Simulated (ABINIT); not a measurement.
# A GW chain in ABINIT: CsI (Pm-3m), part 2 of 3

Aim: the G0W0 gap of CsI (Pm-3m) on PBE with spin-orbit coupling, step by step.

ABINIT 10.8.3; PBE and many-body steps on it, plane waves. Known limits of the many-body steps: not at the basis limit; screening head approximate; coarse k mesh.

So far. Step 2 (Ground state): The gap is direct, at Γ.

## (3) Bands along the symmetry lines

Level of this step: DFT, PBE with spin-orbit coupling, plane waves, norm-conserving pseudopotentials (ABINIT).

Levels along a band path, at the cheap level, show where the edges lie and whether the meshes to come will hold them.

run.abi reads:

```
acell 3*1.0 Angstrom
rprim 
  4.566700000000 0.000000000000 0.000000000000
  0.000000000000 4.566700000000 0.000000000000
  0.000000000000 0.000000000000 4.566700000000
ntypat 2
znucl 55 53
natom 2
typat 1 2
xred 
  0.000000000000 0.000000000000 0.000000000000
  0.500000000000 0.500000000000 0.500000000000
pp_dirpath "pseudos"
pseudos "Cs.upf, I.upf"
ecut 31
nspinor 2
iscf -2
irdden 1
kptopt 0
nkpt 26
kpt 
  0.00000000 0.00000000 0.00000000
  0.00000000 0.12500000 0.00000000
  0.00000000 0.25000000 0.00000000
  0.00000000 0.37500000 0.00000000
  0.00000000 0.50000000 0.00000000
  0.12500000 0.50000000 0.00000000
  0.25000000 0.50000000 0.00000000
  0.37500000 0.50000000 0.00000000
  0.50000000 0.50000000 0.00000000
  0.37500000 0.37500000 0.00000000
  0.25000000 0.25000000 0.00000000
  0.12500000 0.12500000 0.00000000
  0.00000000 0.00000000 0.00000000
  0.12500000 0.12500000 0.12500000
  0.25000000 0.25000000 0.25000000
  0.37500000 0.37500000 0.37500000
  0.50000000 0.50000000 0.50000000
  0.37500000 0.50000000 0.37500000
  0.25000000 0.50000000 0.25000000
  0.12500000 0.50000000 0.12500000
  0.00000000 0.50000000 0.00000000
  0.50000000 0.50000000 0.50000000
  0.50000000 0.50000000 0.37500000
  0.50000000 0.50000000 0.25000000
  0.50000000 0.50000000 0.12500000
  0.50000000 0.50000000 0.00000000
istwfk *1
nband 32
nbdbuf 6
tolwfr 1e-08
nstep 40
prtwf 0
prtvol 0
indata_prefix "in"
outdata_prefix "out"
tmpdata_prefix "tmp"
```

On the command line:

```
$ OMP_NUM_THREADS=1 mpirun -n 4 abinit run.abi > log
```

Numbers of over 12 decimals in the logs are rounded to 6 here.

What it wrote:

```text
.Version 10.8.3 of ABINIT. v10.8.2 released Aug 2026.

 Symmetries : space group Pm -3 m (#221); Bravais cP (primitive cubic)
[... echo of the input left out ...]
== DATASET  1 ==================================================================
-   mpi_nproc: 4, omp_nthreads: 1 (-1 if OMP is not activated)

--- !DatasetInfo
iteration_state: {dtset: 1, }
dimensions: {natom: 2, nkpt: 26, mband: 32, nsppol: 1, nspinor: 2, nspden: 1, mpw: 5400, }
cutoff_energies: {ecut:  31.0, pawecutdg:  -1.0, }
electrons: {nelect:   1.60000000E+01, charge:   0.00000000E+00, occopt:   1.00000000E+00, tsmear:   1.00000000E-02, }

 Real(R)+Recip(G) space primitive vectors, cartesian coordinates (Bohr,Bohr^-1):
 R(1)=  8.6298123  0.0000000  0.0000000  G(1)=  0.1158774  0.0000000  0.0000000
 R(2)=  0.0000000  8.6298123  0.0000000  G(2)=  0.0000000  0.1158774  0.0000000
 R(3)=  0.0000000  0.0000000  8.6298123  G(3)=  0.0000000  0.0000000  0.1158774
 Unit cell volume ucvol=  6.4269371E+02 bohr^3
 Angles (23,13,12)=  9.00000000E+01  9.00000000E+01  9.00000000E+01 degrees

 getcut: wavevector=  0.0000  0.0000  0.0000  ngfft=  45  45  45
         ecut(hartree)=     31.000   => boxcut(ratio)=   2.03425

--- Pseudopotential description ------------------------------------------------
- Cs Generated using ONCVPSP code by D. R. Hamann
- 55.00000   9.00000  180418                  znucl, zion, pspdat
12 -101130 3 -1 2414                          pspcod,pspxc,lmax,lloc,mmax
     nproj     2     4     4     2
     spin-orbit psp
        nprojso     4     4     4
  pspatm : epsatm=   22.81320947
         --- l  ekb(1:nproj) -->
             0    0.755064    6.175688
             1    6.245935    0.791463    0.024011    0.000130
             2    3.752012    0.910315    0.004014    0.000066
             3   -9.261955   -2.551545
  spin-orbit 1   -0.603740    0.408837    0.110243   -0.002269
  spin-orbit 2    0.149627   -0.067521    0.022360   -0.001784
  spin-orbit 3    0.009363    0.004775   -0.000201   -0.000044
 pspatm: atomic psp has been read  and splines computed

- I Generated using ONCVPSP code by D. R. Hamann
- 53.00000   7.00000  180423                  znucl, zion, pspdat
12 -101130 2 -1 1210                          pspcod,pspxc,lmax,lloc,mmax
     nproj     2     4     4     0
     spin-orbit psp
        nprojso     4     4     0
  pspatm : epsatm=   19.15675463
         --- l  ekb(1:nproj) -->
             0    0.912828    5.952026
             1    3.997763    0.747877    0.008227    0.000022
             2    4.180861    0.714097    0.003511    0.000039
  spin-orbit 1   -0.419626    0.211238    0.050102   -0.000483
  spin-orbit 2    0.305294   -0.042129    0.013865   -0.001013
 pspatm: atomic psp has been read  and splines computed

--------------------------------------------------------------------------------

================================================================================
[...]
4.3518E-01  4.3518E-01
 Non-SCF case, kpt    3 (  0.00000  0.25000  0.00000), residuals and eigenvalues=
[...]
4.2303E-01  4.2309E-01
[...]
Non-SCF case, kpt   25 (  0.50000  0.50000  0.12500), residuals and eigenvalues=
[...]
4.0662E-01  4.0662E-01
 Non-SCF case, kpt   26 (  0.50000  0.50000  0.00000), residuals and eigenvalues=
[...]
2.3197E-01  2.3197E-01  2.7499E-01  2.7499E-01  2.7579E-01  2.7579E-01
  4.0190E-01  4.0190E-01  4.0273E-01  4.0273E-01  4.0571E-01  4.0571E-01
  4.0596E-01  4.0596E-01

--- !ResultsGS
iteration_state: {dtset: 1, }
comment   : Summary of ground state results
lattice_vectors:
- [  8.6298123,   0.0000000,   0.0000000, ]
- [  0.0000000,   8.6298123,   0.0000000, ]
- [  0.0000000,   0.0000000,   8.6298123, ]
lattice_lengths: [   8.62981,    8.62981,    8.62981, ]
lattice_angles: [ 90.000,  90.000,  90.000, ] # degrees, (23, 13, 12)
lattice_volume:   6.4269371E+02
convergence: {deltae:  0.000E+00, res2:  0.000E+00, residm:  9.995E-09, diffor:  0.000E+00, }
etotal    :  -3.64503516E+01
entropy   :   0.00000000E+00
fermie    :   5.97776209E-02
cartesian_stress_tensor: null
pressure_GPa: null
xred      :
- [  0.0000E+00,   0.0000E+00,   0.0000E+00, Cs]
- [  5.0000E-01,   5.0000E-01,   5.0000E-01,  I]
cartesian_forces: null
force_length_stats: {min: null, max: null, mean: null, }

 Integrated electronic density in atomic spheres:
 ------------------------------------------------
 Atom  Sphere_radius  Integrated_density
    1        2.00000          4.46341860
    2        2.00000          2.89677651
================================================================================

 ----iterations are completed or convergence reached----

 Mean square residual over all n,k,spin=   70.182E-10; max=  99.948E-10
 reduced coordinates (array xred) for    2 atoms
       0.000000000000      0.000000000000      0.000000000000
       0.500000000000      0.500000000000      0.500000000000

 cartesian coordinates (angstrom) at end:
    1      0.000000     0.000000     0.000000
    2      2.283350     2.283350     2.283350
 length scales=  1.889726125908  1.889726125908  1.889726125908 bohr
              =  1.000000000000  1.000000000000  1.000000000000 angstroms
 prteigrs : about to open file out_EIG
 Eigenvalues (hartree) for nkpt=  26  k points:
 kpt#   1, nband= 32, wtk=  1.00000, kpt=  0.0000  0.0000  0.0000 (reduced coord)
[...]
kpt#   2, nband= 32, wtk=  1.00000, kpt=  0.0000  0.1250  0.0000 (reduced coord)
[...]
kpt#   3, nband= 32, wtk=  1.00000, kpt=  0.0000  0.2500  0.0000 (reduced coord)
[...]
kpt#  25, nband= 32, wtk=  1.00000, kpt=  0.5000  0.5000  0.1250 (reduced coord)
[...]
kpt#  26, nband= 32, wtk=  1.00000, kpt=  0.5000  0.5000  0.0000 (reduced coord)
[...]
0.20698    0.20698    0.23197    0.23197    0.27499    0.27499    0.27579    0.27579
   0.40190    0.40190    0.40273    0.40273    0.40571    0.40571    0.40596    0.40596

== END DATASET(S) ==============================================================
================================================================================

 -outvars: echo values of variables after computation  --------
            nband          32
             nkpt          26
          spgroup         221
 [... the other variables as echoed above ...]

 Calculation completed.
```

Run time: 82 s. Hardware: 4 MPI ranks of Arm Neoverse V2, shared host; peak memory 0.41 GiB.

Numbers from this step:

* gap: 3.638 eV
* k of the valence top: 0, 0, 0
* k of the conduction bottom: 0, 0, 0
* least direct gap: 3.638 eV

The gap is 3.638 eV, as in the run before at this level.

Electronic bands along the path, in eV, zero at the top of the highest filled band; v1 is the highest filled band, c1 the lowest empty one:

| point | v4 | v3 | v2 | v1 | c1 | c2 | c3 | c4 |
| --- | --- | --- | --- | --- | --- | --- | --- | --- |
| Γ | 0.00 | 0.00 | 0.00 | 0.00 | 3.64 | 3.64 | 3.94 | 3.94 |
| halfway | -0.51 | -0.51 | -0.09 | -0.09 | 4.31 | 4.31 | 4.75 | 4.75 |
| X | -0.71 | -0.71 | -0.18 | -0.18 | 4.97 | 4.97 | 6.24 | 6.24 |
| halfway | -0.83 | -0.83 | -0.22 | -0.22 | 4.71 | 4.71 | 5.28 | 5.28 |
| M | -0.90 | -0.90 | -0.12 | -0.12 | 4.01 | 4.01 | 4.69 | 4.69 |
| halfway | -0.72 | -0.72 | -0.21 | -0.21 | 4.77 | 4.77 | 4.99 | 4.99 |
| Γ | 0.00 | 0.00 | 0.00 | 0.00 | 3.64 | 3.64 | 3.94 | 3.94 |
| halfway | -0.73 | -0.73 | -0.65 | -0.65 | 5.68 | 5.68 | 5.78 | 5.78 |
| R | -1.32 | -1.32 | -1.32 | -1.32 | 6.63 | 6.63 | 7.07 | 7.07 |
| halfway | -0.98 | -0.98 | -0.57 | -0.57 | 5.25 | 5.25 | 5.59 | 5.59 |
| X | -0.71 | -0.71 | -0.18 | -0.18 | 4.97 | 4.97 | 6.24 | 6.24 |
| jump to R | -1.32 | -1.32 | -1.32 | -1.32 | 6.63 | 6.63 | 7.07 | 7.07 |
| halfway | -1.11 | -1.11 | -0.82 | -0.82 | 5.11 | 5.11 | 6.11 | 6.11 |
| M | -0.90 | -0.90 | -0.12 | -0.12 | 4.01 | 4.01 | 4.69 | 4.69 |

## (4) Empty states on the mesh, 2×2×2 mesh, 118 bands

The sums over transitions need many empty states on a uniform mesh; this step solves for them.

run.abi reads:

```
acell 3*1.0 Angstrom
rprim 
  4.566700000000 0.000000000000 0.000000000000
  0.000000000000 4.566700000000 0.000000000000
  0.000000000000 0.000000000000 4.566700000000
ntypat 2
znucl 55 53
natom 2
typat 1 2
xred 
  0.000000000000 0.000000000000 0.000000000000
  0.500000000000 0.500000000000 0.500000000000
pp_dirpath "pseudos"
pseudos "Cs.upf, I.upf"
ecut 31
nspinor 2
ngkpt 2 2 2
nshiftk 1
shiftk 0 0 0
kptopt 1
chksymbreak 0
iscf -2
irdden 1
istwfk *1
nband 118
nbdbuf 10
tolwfr 1e-09
nstep 60
prtvol 0
indata_prefix "in"
outdata_prefix "out"
tmpdata_prefix "tmp"
```

What it wrote:

```text
.Version 10.8.3 of ABINIT. v10.8.2 released Aug 2026.

 Symmetries : space group Pm -3 m (#221); Bravais cP (primitive cubic)
[... echo of the input left out ...]
== DATASET  1 ==================================================================
-   mpi_nproc: 4, omp_nthreads: 1 (-1 if OMP is not activated)

--- !DatasetInfo
iteration_state: {dtset: 1, }
dimensions: {natom: 2, nkpt: 4, mband: 118, nsppol: 1, nspinor: 2, nspden: 1, mpw: 5400, }
cutoff_energies: {ecut:  31.0, pawecutdg:  -1.0, }
electrons: {nelect:   1.60000000E+01, charge:   0.00000000E+00, occopt:   1.00000000E+00, tsmear:   1.00000000E-02, }

 Real(R)+Recip(G) space primitive vectors, cartesian coordinates (Bohr,Bohr^-1):
 R(1)=  8.6298123  0.0000000  0.0000000  G(1)=  0.1158774  0.0000000  0.0000000
 R(2)=  0.0000000  8.6298123  0.0000000  G(2)=  0.0000000  0.1158774  0.0000000
 R(3)=  0.0000000  0.0000000  8.6298123  G(3)=  0.0000000  0.0000000  0.1158774
 Unit cell volume ucvol=  6.4269371E+02 bohr^3
 Angles (23,13,12)=  9.00000000E+01  9.00000000E+01  9.00000000E+01 degrees

 getcut: wavevector=  0.0000  0.0000  0.0000  ngfft=  45  45  45
         ecut(hartree)=     31.000   => boxcut(ratio)=   2.03425

--- Pseudopotential description ------------------------------------------------
- Cs Generated using ONCVPSP code by D. R. Hamann
- 55.00000   9.00000  180418                  znucl, zion, pspdat
12 -101130 3 -1 2414                          pspcod,pspxc,lmax,lloc,mmax
     nproj     2     4     4     2
     spin-orbit psp
        nprojso     4     4     4
  pspatm : epsatm=   22.81320947
         --- l  ekb(1:nproj) -->
             0    0.755064    6.175688
             1    6.245935    0.791463    0.024011    0.000130
             2    3.752012    0.910315    0.004014    0.000066
             3   -9.261955   -2.551545
  spin-orbit 1   -0.603740    0.408837    0.110243   -0.002269
  spin-orbit 2    0.149627   -0.067521    0.022360   -0.001784
  spin-orbit 3    0.009363    0.004775   -0.000201   -0.000044
 pspatm: atomic psp has been read  and splines computed

- I Generated using ONCVPSP code by D. R. Hamann
- 53.00000   7.00000  180423                  znucl, zion, pspdat
12 -101130 2 -1 1210                          pspcod,pspxc,lmax,lloc,mmax
     nproj     2     4     4     0
     spin-orbit psp
        nprojso     4     4     0
  pspatm : epsatm=   19.15675463
         --- l  ekb(1:nproj) -->
             0    0.912828    5.952026
             1    3.997763    0.747877    0.008227    0.000022
             2    4.180861    0.714097    0.003511    0.000039
  spin-orbit 1   -0.419626    0.211238    0.050102   -0.000483
  spin-orbit 2    0.305294   -0.042129    0.013865   -0.001013
 pspatm: atomic psp has been read  and splines computed

--------------------------------------------------------------------------------

================================================================================
 prteigrs : about to open file out_EIG
 Non-SCF case, kpt    1 (  0.00000  0.00000  0.00000), residuals and eigenvalues=
  2.76E-10  4.26E-10  2.98E-10  9.30E-10  2.71E-10  6.57E-10  3.05E-10  3.27E-10
  5.73E-10  6.80E-10  3.36E-10  6.73E-10  2.85E-10  4.02E-10  6.00E-10  9.22E-10
  2.86E-10  4.07E-10  2.40E-10  3.94E-10  6.38E-10  9.04E-10  3.69E-10  5.35E-10
[...]
6.73E-09  2.21E-08  5.35E-08  1.13E-07  8.33E-10  1.16E-09
 -6.9703E-01 -6.9703E-01 -3.4006E-01 -3.4006E-01 -2.5095E-01 -2.5095E-01
 -1.9076E-01 -1.9076E-01 -1.9076E-01 -1.9076E-01  2.0918E-02  2.0918E-02
[...]
1.2199E+00  1.2199E+00  1.2200E+00  1.2200E+00  1.2200E+00  1.2200E+00
  1.2255E+00  1.2255E+00  1.2445E+00  1.2445E+00
 prteigrs : prtvol=0 or 1, do not print more k-points.

--- !ResultsGS
iteration_state: {dtset: 1, }
comment   : Summary of ground state results
lattice_vectors:
- [  8.6298123,   0.0000000,   0.0000000, ]
- [  0.0000000,   8.6298123,   0.0000000, ]
- [  0.0000000,   0.0000000,   8.6298123, ]
lattice_lengths: [   8.62981,    8.62981,    8.62981, ]
lattice_angles: [ 90.000,  90.000,  90.000, ] # degrees, (23, 13, 12)
lattice_volume:   6.4269371E+02
convergence: {deltae:  0.000E+00, res2:  0.000E+00, residm:  9.979E-10, diffor:  0.000E+00, }
etotal    :  -3.64503516E+01
entropy   :   0.00000000E+00
fermie    :   5.97776209E-02
cartesian_stress_tensor: null
pressure_GPa: null
xred      :
- [  0.0000E+00,   0.0000E+00,   0.0000E+00, Cs]
- [  5.0000E-01,   5.0000E-01,   5.0000E-01,  I]
cartesian_forces: null
force_length_stats: {min: null, max: null, mean: null, }

 Integrated electronic density in atomic spheres:
 ------------------------------------------------
 Atom  Sphere_radius  Integrated_density
    1        2.00000          4.46341860
    2        2.00000          2.89677651
================================================================================

 ----iterations are completed or convergence reached----

 Mean square residual over all n,k,spin=   56.236E-11; max=  99.790E-11
 reduced coordinates (array xred) for    2 atoms
       0.000000000000      0.000000000000      0.000000000000
       0.500000000000      0.500000000000      0.500000000000

 cartesian coordinates (angstrom) at end:
    1      0.000000     0.000000     0.000000
    2      2.283350     2.283350     2.283350
 length scales=  1.889726125908  1.889726125908  1.889726125908 bohr
              =  1.000000000000  1.000000000000  1.000000000000 angstroms
 prteigrs : about to open file out_EIG
 Eigenvalues (hartree) for nkpt=   4  k points:
 kpt#   1, nband=118, wtk=  0.12500, kpt=  0.0000  0.0000  0.0000 (reduced coord)
[...]
1.16114    1.16114    1.16144    1.16144    1.16144    1.16144    1.20768    1.20768
   1.20855    1.20855    1.21988    1.21988    1.21988    1.21988    1.22003    1.22003
   1.22003    1.22003    1.22547    1.22547    1.24448    1.24448
 prteigrs : prtvol=0 or 1, do not print more k-points.

== END DATASET(S) ==============================================================
================================================================================

 -outvars: echo values of variables after computation  --------
            nband         118
             nkpt           4
          spgroup         221
 [... the other variables as echoed above ...]

 Calculation completed.
```

It took 70 s on 4 MPI ranks; peak memory 0.41 GiB.

This step gave:

- gap: 3.638 eV
- k of the valence top: 0, 0, 0
- k of the conduction bottom: 0, 0, 0
- least direct gap: 3.638 eV
- k points computed: 4
- lowest point of the top converged band, above the valence top: 29.52 eV

On this mesh the gap is 3.638 eV.

## (5) Screening, 2×2×2 mesh, 108 bands, screening to 98 eV

The RPA dielectric matrix is built and inverted for each q.

This step: RPA screening on PBE with spin-orbit coupling, plane waves, norm-conserving pseudopotentials.

Edit run.abi of step 4 so:

```diff
@@ -21,10 +21,11 @@
 chksymbreak 0
-iscf -2
-irdden 1
 istwfk *1
-nband 118
-nbdbuf 10
-tolwfr 1e-09
-nstep 60
-prtvol 0
+occopt 1
+irdwfk 1
+optdriver 3
+nband 108
+ecuteps 3.6
+inclvkb 0
+awtr 1
+symchi 1
 indata_prefix "in"
```

What it wrote:

```text
.Version 10.8.3 of ABINIT. v10.8.2 released Aug 2026.

 Symmetries : space group Pm -3 m (#221); Bravais cP (primitive cubic)
[... echo of the input left out ...]
== DATASET  1 ==================================================================
-   mpi_nproc: 4, omp_nthreads: 1 (-1 if OMP is not activated)

--- !DatasetInfo
iteration_state: {dtset: 1, }
dimensions: {natom: 2, nkpt: 4, mband: 108, nsppol: 1, nspinor: 2, nspden: 1, mpw: 5400, }
cutoff_energies: {ecut:  31.0, pawecutdg:  -1.0, }
electrons: {nelect:   1.60000000E+01, charge:   0.00000000E+00, occopt:   1.00000000E+00, tsmear:   1.00000000E-02, }

 SCREENING: Calculation of the susceptibility and dielectric matrices

 Based on a program developped by R.W. Godby, V. Olevano, G. Onida, and L. Reining.
 Incorporated in ABINIT by V. Olevano, G.-M. Rignanese, and M. Torrent.
.Using double precision arithmetic ; gwpc =  8

[... cell and pseudopotentials left out ...]
--------------------------------------------------------------------------------

 ==== K-mesh for the wavefunctions ====
 Number of points in the irreducible wedge :     4
[... list of points left out ...]
 Together with 48 symmetry operations and time-reversal symmetry
 yields     8 points in the full Brillouin Zone.

 ==== Q-mesh for the screening function ====
 Number of points in the irreducible wedge :     4
[... list of points left out ...]
 Together with 48 symmetry operations and time-reversal symmetry
 yields     8 points in the full Brillouin Zone.

 setmesh: FFT mesh size selected  =    30x   30x   30
          total number of points  =        27000

 vcoul_init : cutoff-mode = AUXILIARY_FUNCTION
 q-points for optical limit:   1
     1)      0.000010    0.000020    0.000030

- screening: taking advantage of time-reversal symmetry
- Maximum band index for partially occupied states nbvw = 16
- Remaining bands to be divided among processors   nbcw = 92
- Number of bands treated by each node ~23

 Number of electrons calculated from density =   16.0000; Expected =   16.0000
 average of density, n =  0.024895
 r_s =    2.1245
 omega_plasma =   15.2200 [eV]

 calculating chi0 at frequencies [eV] :
  1    0.000000E+00    0.000000E+00
  2    0.000000E+00    1.521996E+01

--------------------------------------------------------------------------------
  q-point number  1        q = ( 0.000000, 0.000000, 0.000000) [r.l.u.]
--------------------------------------------------------------------------------
[... chi0 elements left out ...]
 For q-point:  0.000010 0.000020 0.000030
  dielectric constant =   3.5029
  dielectric constant without local fields =   4.1403

  Average fulfillment of the sum rule on Im[epsilon] for q-point    1 :     68.93  [%]
[... wings left out ...]
  q-point number  2        q = ( 0.500000, 0.000000, 0.000000) [r.l.u.]
--------------------------------------------------------------------------------
[... chi0 elements left out ...]
  Average fulfillment of the sum rule on Im[epsilon] for q-point    2 :     83.85  [%]

 [... 2 further q-points ...]
```

Wall time 8.9 s (4 MPI ranks); peak memory 0.93 GiB; 35 s of CPU time.

Numbers from this step:

* ε∞ with local fields, on this mesh, along the program's q direction: 3.503
* the same without local fields: 4.140
* plasma frequency: 15.22 eV
* plane waves in the screening matrix: 203

Local fields lower ε∞ by 15 %. On a Γ-centred mesh this coarse the value itself is usually too large, while a short band sum pulls it down.

(Part 2 of 3 ends here.)

[Paths, hosts, dates, memory and timing lines, banners, echoed tables and standing remarks are left out of the program output.]

[Logs are printed without paths, hosts, clocks, repeated set-up lines and the standing remarks that a program may print on its own settings, such as how far it seeks lower states.]

[Runs of the session that timed out or met a known fault of the program may be left out.]

[Hosts, paths, dates, database ids (printed as entryN), source tags and the programs' standing remarks are cut or masked in the printed files.]

[G0W0 gaps are taken among the corrected bands and points alone; a level outside them can change the order at an edge.]

[Where the unnamed code stands beside ABINIT at settings called matched, ABINIT's density can come from a denser mesh and the files from another edition; pairs whose starting gaps differed by over 0.03 eV were left out, so agreement reads better than it is.]
